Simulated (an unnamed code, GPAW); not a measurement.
**Accuracy in the optics of MoSeS (model structure)**

How far do the settings move the optical read-outs of MoSeS (model structure)? The structure is a model built here, which may or may not match a known phase. The cell is first relaxed with the unnamed code.

Program: GPAW 26.7.0. Level of theory: DFT, RPBE, plane-wave PAW (GPAW data sets), scalar-relativistic, RPA, optical limit. Results are calculated unless marked as measured.

This is a report of a sequence of runs, with most program output left out.

### 1. Set-up

The cell holds 3 atoms: 1 Mo, 1 Se and 1 S. Cell: a = 3.188 Å, b = 3.188 Å, c = 30.127 Å, α = 90.0°, β = 90.0°, γ = 120.0°. All W replaced by Mo in a single layer of WSeS. Vacuum lies along c. The height across the vacuum is the one that the program set for its solve, not the one typed.

### 2. Relaxation

Spectra hang on bond lengths, so the cell is first brought to its minimum.

This step: DFT, RPBE, plane-wave PAW, default files, scalar-relativistic, relaxation (unnamed code).

input.yaml

```yaml
crystal:
  lattice:
    - [3.1876830232, 0.0, 0.0]
    - [-1.5938415116, 2.7606144773, 0.0]
    - [0.0, 0.0, 19.22355968]
  atoms:
    - { symbol: Mo, position: [0.0, 0.0, 0.49562623] }
    - { symbol: Se, position: [0.3333333333, 0.6666666667, 0.58228409] }
    - { symbol: S, position: [0.3333333333, 0.6666666667, 0.41771591] }
  periodic: [true, true, false]
kpoints:
  mp_grid: { grid: [8, 8, 1] }
scf:
  occupations: { method: fermi_dirac, width: 0.05 }
hamiltonian:
  xc: rpbe
output:
  forces: true
  stress: true
relax:
  f_tol: 0.02
  max_steps: 50
  cell: {}
```

The run is started by

```
dft run input.yaml --threads 1 --pin off --max-ram 4096MiB --backend cpu --events-out ev --progress --plain --runs-dir out
```

Elapsed: 28 s, on 1 thread of Arm Neoverse V2, shared host; peak memory 0.45 GiB.

With the open boundary the program solves in a cell lengthened to 30.1 Å along the normal; volumes below are of that cell.

Step by step:

```
step  energy less that of the first step (eV)  largest force component (eV/Å)  volume (Å³)
   1                                   0.0000                          1.2814       265.12
   2                                  -0.1327                          0.6129       280.25
   3                                  -0.1452                          0.1067       282.55
   4                                  -0.1466                          0.0891       279.66
   5                                  -0.1468                          0.0030       280.40
  6*                                  -0.1473                          0.0031       280.40
```

Relaxation steps marked * repeat the geometry before them on a plane-wave basis chosen anew for their cell, so energy and pressure can jump there.

Forces are held to the 6 operations that the run works with; a distortion that breaks them can't arise in this run.

```
cell as run  before  after  change
      a (Å)   3.188  3.278  +2.8 %
      b (Å)   3.188  3.278  +2.8 %
```

The atoms that moved most (Å, along periodic axes as changes of fractional coordinates times the final cell, across vacuum about the mean position):

```csv
atom,dx,dy,dz,length
Se2,0.000,0.000,0.037,0.037
S3,0.000,0.000,-0.035,0.035
```

The relaxed structure:

```xyz
3
Lattice="3.2783 0.0000 0.0000 -1.6391 2.8391 0.0000 0.0000 0.0000 30.1272" Properties=species:S:1:pos:R:3
Mo    0.0000    0.0000    9.5252
Se    0.0000    1.8927   11.2305
S     0.0000    1.8927    7.9955
```

The relaxation ends with a largest force component of 0.0031 eV/Å.

### 3. Ground state

First the ground state: is it a metal or has it a gap?

This step: DFT, RPBE, plane-wave PAW (GPAW data sets), scalar-relativistic, ground state (GPAW 26.7.0).

The cell differs from the one that the last finished run ended in (c 30.127 → 19.224 Å).

gs.py

```python
from ase import Atoms
from ase.dft.bandgap import bandgap
from gpaw import GPAW, PW, FermiDirac

atoms = Atoms(['Mo', 'Se', 'S'],
              cell=[[3.278287646403, 0.000000000000, 0.000000000000],
                    [-1.639143823201, 2.839080382698, 0.000000000000],
                    [0.000000000000, 0.000000000000, 19.223559680000]],
              scaled_positions=[[1.000000000000, 0.000000000000, 0.495434012000],
                                [0.333333333333, 0.666666666667, 0.584143424700],
                                [0.333333333333, 0.666666666667, 0.415856575300]],
              pbc=[True, True, False])
atoms.calc = GPAW(mode=PW(400), xc='RPBE', kpts={'size': (8, 8, 1), 'gamma': True},
                  occupations=FermiDirac(0.05), maxiter=150, txt='gs.txt')
print('energy (eV)', atoms.get_potential_energy())
print('Fermi level (eV)', atoms.calc.get_fermi_level())
print('valence electrons', atoms.calc.get_number_of_electrons())
print('gap (eV)', bandgap(atoms.calc, output=None)[0])
print('direct gap (eV)', bandgap(atoms.calc, direct=True, output=None)[0])
atoms.calc.write('gs.gpw')
```

The run is started by

```
OMP_NUM_THREADS=1 python gs.py
```

Numbers from this step:

| Quantity | Value |
| --- | --- |
| energy | -19.92 eV |
| Fermi energy | -0.5126 eV |
| gap on the k-mesh | 1.576 eV |
| direct gap on the mesh | 1.730 eV |
| electrons | 26 |

There is a gap, 1.58 eV on this mesh (points off the mesh can give less), so no carriers' term is needed.

### 4. Bands for the response

At the fixed density, many empty bands are solved on the mesh of the response, since the spectrum sums over them.

This step: DFT, RPBE, plane-wave PAW (GPAW data sets), scalar-relativistic, bands at fixed density (GPAW 26.7.0).

nscf.py

```python
from ase.dft.bandgap import bandgap
from gpaw import GPAW, FermiDirac

calc = GPAW('gs.gpw').fixed_density(kpts={'size': (24, 24, 1), 'gamma': True}, nbands=52, convergence={'bands': 46},
                                    occupations=FermiDirac(0.001), txt='nscf.txt')
print('gap (eV)', bandgap(calc, output=None)[0])
print('direct gap (eV)', bandgap(calc, direct=True, output=None)[0])
print('top band over the Fermi level (eV)', min(calc.get_eigenvalues(kpt=k)[45] for k in range(len(calc.get_ibz_k_points()))) - calc.get_fermi_level())
calc.write('full.gpw', mode='all')
```

The run is started by

```
OMP_NUM_THREADS=1 python nscf.py
```

This step gave:

```
gap on the k-mesh      : 1.426 eV
direct gap on the mesh : 1.477 eV
```

### 5. Dielectric function, RPA

Transitions between filled and empty bands, summed over the zone, give the optical response, so mesh, band count and broadening shape it.

The induced potential is part of this response.

This step: DFT, RPBE, plane-wave PAW (GPAW data sets), scalar-relativistic, RPA, optical limit (GPAW 26.7.0).

df.py

```python
from gpaw.response.df import DielectricFunction

df = DielectricFunction('full.gpw', frequencies={'type': 'nonlinear', 'domega0': 0.03, 'omega2': 8},
                        ecut=80,
                        eta=0.2,
                        nbands=46,
                        truncation='2D',
                        txt='df.txt')
for direction in ['x', 'z']:
    df.get_polarizability(xc='RPA', direction=direction, filename=f'df_{direction}.csv')
```

The run is started by

```
OMP_NUM_THREADS=1 python df.py
```

Numbers from this step:

* static polarisability along x: 6.644 Å
* strongest absorbance peak: 2.900 eV
* peak absorbance: 16.99 %

Values under the direct gap are tails of Lorentzian lines. The absorbance of the free sheet, E ∥ x by photon energy; read off at these points:

photon energy (eV), absorbance of the free sheet, E ∥ x (%) and a bar:
```
     0.00        0.0 
     0.50        0.1 
     1.00        0.3 #
     1.50        1.8 ###
     2.00        4.4 ########
     2.50       11.9 #####################
     2.90       17.0 ##############################
     3.00       16.4 #############################
     3.50       15.1 ###########################
     4.00       14.1 #########################
     4.50       12.0 #####################
     5.00       11.4 ####################
     5.50       11.2 ####################
     5.92       12.4 ######################
     6.00       12.3 ######################
     6.50        9.3 ################
     7.00        8.1 ##############
     7.50        5.9 ##########
     8.00        5.4 ##########
     8.50        7.0 ############
     9.00        7.5 #############
     9.50        8.8 ###############
    10.00       11.3 ####################
    10.17       11.6 #####################
    10.50       11.0 ####################
    11.00       10.7 ###################
    11.50       10.4 ##################
    12.00        8.6 ###############
    12.50        8.8 ################
    13.00        8.4 ###############
    13.50        6.9 ############
    14.00        7.1 #############
    14.50        6.4 ###########
```

The most distinct maxima of the absorbance of the free sheet, E ∥ x lie at 2.90 and 10.17 eV, the highest at 2.90 eV. 

### 6. Coarser mesh, 12×12×1

A change of the response mesh tests the sum over the zone.

This step: DFT, RPBE, plane-wave PAW (GPAW data sets), scalar-relativistic, bands at fixed density (GPAW 26.7.0).

nscf.py, as its differences from that of step 4:

```diff
@@ -3,3 +3,3 @@
 
-calc = GPAW('gs.gpw').fixed_density(kpts={'size': (24, 24, 1), 'gamma': True}, nbands=52, convergence={'bands': 46},
+calc = GPAW('gs.gpw').fixed_density(kpts={'size': (12, 12, 1), 'gamma': True}, nbands=52, convergence={'bands': 46},
                                     occupations=FermiDirac(0.001), txt='nscf.txt')
```

The run is started by

```
OMP_NUM_THREADS=1 python nscf.py
```

### 7. Dielectric function on the coarser mesh, 12×12×1

The spectrum is a sum over the zone, so the mesh is the first thing to converge.

This step: DFT, RPBE, plane-wave PAW (GPAW data sets), scalar-relativistic, RPA, optical limit (GPAW 26.7.0).

df.py, as its differences from that of step 5:

```diff
@@ -8,3 +8,3 @@
                         txt='df.txt')
-for direction in ['x', 'z']:
+for direction in ['x']:
     df.get_polarizability(xc='RPA', direction=direction, filename=f'df_{direction}.csv')
```

The run is started by

```
OMP_NUM_THREADS=1 python df.py
```

Numbers from this step:

* static polarisability along x: 6.646 Å

The sum runs over mesh points 0.18 Å⁻¹ apart with no interpolation, so peaks are partly noise of the mesh and static values carry its error.

The runs together. Absorbance of the free sheet against photon energy; read off at these points:

| photon energy (eV) | base run (%) | dielectric function on the coarser mesh, 12×12×1 (%) |
| --- | --- | --- |
| 0.00 | 0 | 0 |
| 0.50 | 0.0513 | 0.0516 |
| 1.00 | 0.292 | 0.298 |
| 1.50 | 1.76 | 1.68 |
| 2.00 | 4.40 | 4.50 |
| 2.50 | 11.9 | 11.9 |
| 2.90 | 17.0 | 17.1 |
| 3.00 | 16.4 | 16.2 |
| 3.50 | 15.1 | 15.2 |
| 4.00 | 14.1 | 13.8 |
| 4.50 | 12.0 | 11.2 |
| 5.00 | 11.4 | 11.7 |
| 5.50 | 11.2 | 11.2 |
| 5.92 | 12.4 | 12.5 |
| 6.00 | 12.3 | 12.4 |
| 6.50 | 9.28 | 9.57 |
| 7.00 | 8.13 | 8.01 |
| 7.50 | 5.92 | 6.29 |
| 8.00 | 5.39 | 5.27 |
| 8.50 | 6.98 | 6.90 |
| 9.00 | 7.52 | 7.55 |
| 9.50 | 8.77 | 8.63 |
| 10.00 | 11.3 | 11.3 |
| 10.17 | 11.6 | 10.7 |
| 10.50 | 11.0 | 11.3 |
| 10.66 | 10.8 | 11.6 |
| 11.00 | 10.7 | 10.4 |
| 11.50 | 10.4 | 10.7 |
| 12.00 | 8.65 | 8.09 |
| 12.50 | 8.85 | 9.10 |
| 13.00 | 8.45 | 8.62 |
| 13.50 | 6.95 | 6.54 |
| 14.00 | 7.14 | 7.27 |
| 14.50 | 6.37 | 6.33 |

The static polarisability hardly moves (6.644 to 6.646 Å).

### 8. Summary of results

| Property | Result |
| --- | --- |
| static polarisability along x | 6.64 Å |
| strongest absorbance peak | 2.90 eV |
| peak absorbance | 17.0 % |

**Reading.** The static polarisability changes by under 1 % in “dielectric function on the coarser mesh, 12×12×1”. In the base run the highest peak of the absorbance is 17.0 % of normally incident light, at 2.90 eV (E ∥ x, up to 15 eV). Excitons and phonon-assisted transitions are missing; RPBE gaps are as a rule too small, which pulls the onset down and the polarisability up. The sum runs over mesh points, so small or evenly spaced maxima can still be ripples of the mesh. GPAW gives the polarisability directly, with the Coulomb interaction cut off across the sheet. In this version of GPAW the matrix elements of the optical limit are incomplete, which can lower ε − 1 by up to a tenth where first-row anions or d states rule, and shift it by more in d metals.

[Machine, clock and banner lines and Python warnings are left out of the logs.]

[Logs are printed without paths, hosts, clocks, repeated set-up lines and the standing remarks that a program may print on its own settings, such as how far it seeks lower states.]

[Hosts, paths, dates, database ids (printed as entryN), source tags and the programs' standing remarks are cut or masked in the printed files.]
